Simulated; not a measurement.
# NbC (Niobocarbide, Fm-3m): optical mode 1 T1u, singlet against strain, fitted and tested on a withheld row

System: NbC (Niobocarbide, Fm-3m), 1 C and 1 Nb in the cell. From the study “NbC (Niobocarbide, Fm-3m): modes against uniaxial strain along [001]”.

Method: DFT PBEsol, scalar-relativistic, plane waves, PAW; PAW set soft_1. Settings shared by all rows: cutoff 420 eV, 16×16×16 k-mesh. These are harmonic frequencies at zero temperature: anharmonic shifts, linewidths and thermal expansion are left out. The runs are without spin polarisation, although the cell has an odd electron count. The PAW files were made for PBE; the program adapts parts of them to the functional of the run, but their partial waves stay those of PBE, an approximation that was not tested in this session. Only the zone centre was solved, so an instability at another wavevector cannot show here.

Optical modes are counted from below at rest and tracked from member to member by their patterns, and modes that stay within 0.3 cm⁻¹ of each other stand once; labels, where given, are those at rest; the edges not held and the atoms are relaxed in each cell; all runs use 16×16×16 k points and Methfessel-Paxton smearing of 0.2 eV.

Results; the value marked ? is withheld:

```
strain (%)  optical mode 1 T1u, singlet (cm⁻¹)
        -4                               677.0
        -3                               642.7
        -2                               609.7
        -1                               577.4
         0                               545.1
         1                               512.3
         2                                   ?
         3                               444.9
         4                               412.0
```

**Question.** Choose a law, fit it, and give the withheld optical mode 1 T1u, singlet (strain = 2 %).

**Law.** A mode that keeps its pattern shifts smoothly with strain, linearly at first; a cubic holds the slope and its change. In symbols, ω = c0 + c1 x + c2 x² + c3 x³, x in %, with optical mode 1 T1u, singlet in cm⁻¹.

**Fit.** Least squares on 8 rows gives c0 = 544.703, c1 = -32.576, c2 = -0.034973 and c3 = -0.035395.

```
strain (%)  computed     fit  computed − fit
        -4     677.0  676.71            0.29
        -3     642.7  643.07           -0.37
        -2     609.7  610.00           -0.30
        -1     577.4  577.28            0.12
         0     545.1  544.70            0.40
         1     512.3  512.06            0.24
         3     444.9  445.70           -0.80
         4     412.0  411.57            0.43
```

At zero strain the mode shifts by -32.6 cm⁻¹, or -5.98 %, for each percent of strain.

**Prediction.** At strain = 2 % the law predicts 479.13 cm⁻¹. The computed value is 478.7 cm⁻¹, 0.43 below the prediction (0.1 % of it). The row lies between fitted rows, so this is an interpolation. The miss is about equal to the rms residual of the fit, 0.41.

Wall times in the study that this comes from, which may hold more runs than are used here (PBEsol, NbC, 2 atoms, k-mesh 16×16×16, cutoff 420 eV), all on 4 threads of Arm Neoverse N1, shared host:

| run | runs | wall time |
| --- | --- | --- |
| cell relaxation | 10 | 4.4 to 12 s each |
| DFPT phonons | 9 | 15 to 36 s each |

[Logs are printed without paths, hosts, clocks, repeated set-up lines and the standing remarks that a program may print on its own settings, such as how far it seeks lower states.]

[Hosts, paths, dates, database ids (printed as entryN), source tags and the programs' standing remarks are cut or masked in the printed files.]
